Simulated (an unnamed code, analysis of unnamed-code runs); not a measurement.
# CsCaF3 (Pm-3m), Na_i hop between interstitial places: barriers by charge state

Aim: compare the barrier of one jump in CsCaF3 (Pm-3m) across charge states. The case: Na_i hop between interstitial places, in a cell of 40 host atoms with 1 Na put in.

Program: analysis of the unnamed code runs 0.2.0. Level of theory: migration barriers of one hop by charge state from climbing-image bands, PBEsol; no image-charge correction, which largely cancels along a path. Results are calculated unless marked as measured.

## (1) The starting structure

The cell holds 41 atoms: 8 Cs, 8 Ca, 24 F and 1 Na. Cell: a = 8.987 Å, b = 8.987 Å, c = 8.987 Å, α = 90.0°, β = 90.0°, γ = 90.0°. It derives from CsCaF3 (space group Pm-3m). Nearest the centre at fractional (1.000, 0.125, 0.125): Cs1 at 1.59 Å, F3 at 1.59 Å, Na41 at 1.59 Å, Ca2 at 2.75 Å, F5 at 2.75 Å, F4 at 2.75 Å, Ca22 at 2.75 Å, F25 at 2.75 Å.

Structure file:

```xyz
41
Lattice="8.9875 0.0000 0.0000 0.0000 8.9875 0.0000 0.0000 0.0000 8.9875" Properties=species:S:1:pos:R:3 pbc="T T T"
Cs    0.0000    0.0000    0.0000
Ca    2.2469    2.2469    2.2469
F     0.0000    2.2469    2.2469
F     2.2469    0.0000    2.2469
F     2.2469    2.2469    0.0000
Cs    0.0000    0.0000    4.4937
Ca    2.2469    2.2469    6.7406
F     0.0000    2.2469    6.7406
F     2.2469    0.0000    6.7406
F     2.2469    2.2469    4.4937
Cs    0.0000    4.4937    0.0000
Ca    2.2469    6.7406    2.2469
F     0.0000    6.7406    2.2469
F     2.2469    4.4937    2.2469
F     2.2469    6.7406    0.0000
Cs    0.0000    4.4937    4.4937
Ca    2.2469    6.7406    6.7406
F     0.0000    6.7406    6.7406
F     2.2469    4.4937    6.7406
F     2.2469    6.7406    4.4937
Cs    4.4937    0.0000    0.0000
Ca    6.7406    2.2469    2.2469
F     4.4937    2.2469    2.2469
F     6.7406    0.0000    2.2469
F     6.7406    2.2469    0.0000
Cs    4.4937    0.0000    4.4937
Ca    6.7406    2.2469    6.7406
F     4.4937    2.2469    6.7406
F     6.7406    0.0000    6.7406
F     6.7406    2.2469    4.4937
Cs    4.4937    4.4937    0.0000
Ca    6.7406    6.7406    2.2469
F     4.4937    6.7406    2.2469
F     6.7406    4.4937    2.2469
F     6.7406    6.7406    0.0000
Cs    4.4937    4.4937    4.4937
Ca    6.7406    6.7406    6.7406
F     4.4937    6.7406    6.7406
F     6.7406    4.4937    6.7406
F     6.7406    6.7406    4.4937
Na    0.0000    0.0000    2.2469
```

The cell's shortest repeat is 9.0 Å.

## (2) The bands

Climbing-image bands with the unnamed code at the zone centre alone, on 4 threads of Arm Neoverse V1, shared host:

```csv
charge,moment (μB),images,iterations,energies along the band (eV),time
+1,0,5,9,"0.00, 0.08, 0.37, 0.48, 0.37, 0.08, 0.00",4 min
0,1,5,9,"0.00, 0.07, 0.34, 0.45, 0.34, 0.07, 0.00",9.5 min
```

## (3) Barriers and rates

Arrhenius rates with an assumed prefactor of 1e13 per second. Table of hop rate by temperature:

```csv
temperature (K),charge +1 (1/s),"charge +0, moment 1 (1/s)"
200,7.66,49.6
300,83737,2.9e5
400,8.8e6,2.2e7
600,9.2e8,1.7e9
800,9.4e9,1.5e10
1000,3.8e10,5.5e10
```

## (4) Summary of results

```json
{
  "barrier at charge plus 1": "0.48 eV",
  "barrier at charge 0, 1 μB": "0.45 eV"
}
```

In words: The barrier is lowest at charge 0 (0.45 eV) and highest at +1 (0.48 eV). No image-charge correction is applied. The order of the top as a saddle was not checked for all atoms, so a bent path could be lower. Keep in mind: sampling at the zone centre alone can move energies of charged and open-shell states by tenths of an eV or more in cells of this size; periodic copies of the defect are only 9.0 Å apart; spin–orbit coupling, which can matter with heavy atoms, is left out.

[Logs are printed without paths, hosts, clocks, repeated set-up lines and the standing remarks that a program may print on its own settings, such as how far it seeks lower states.]

[Hosts, paths, dates, database ids (printed as entryN), source tags and the programs' standing remarks are cut or masked in the printed files.]
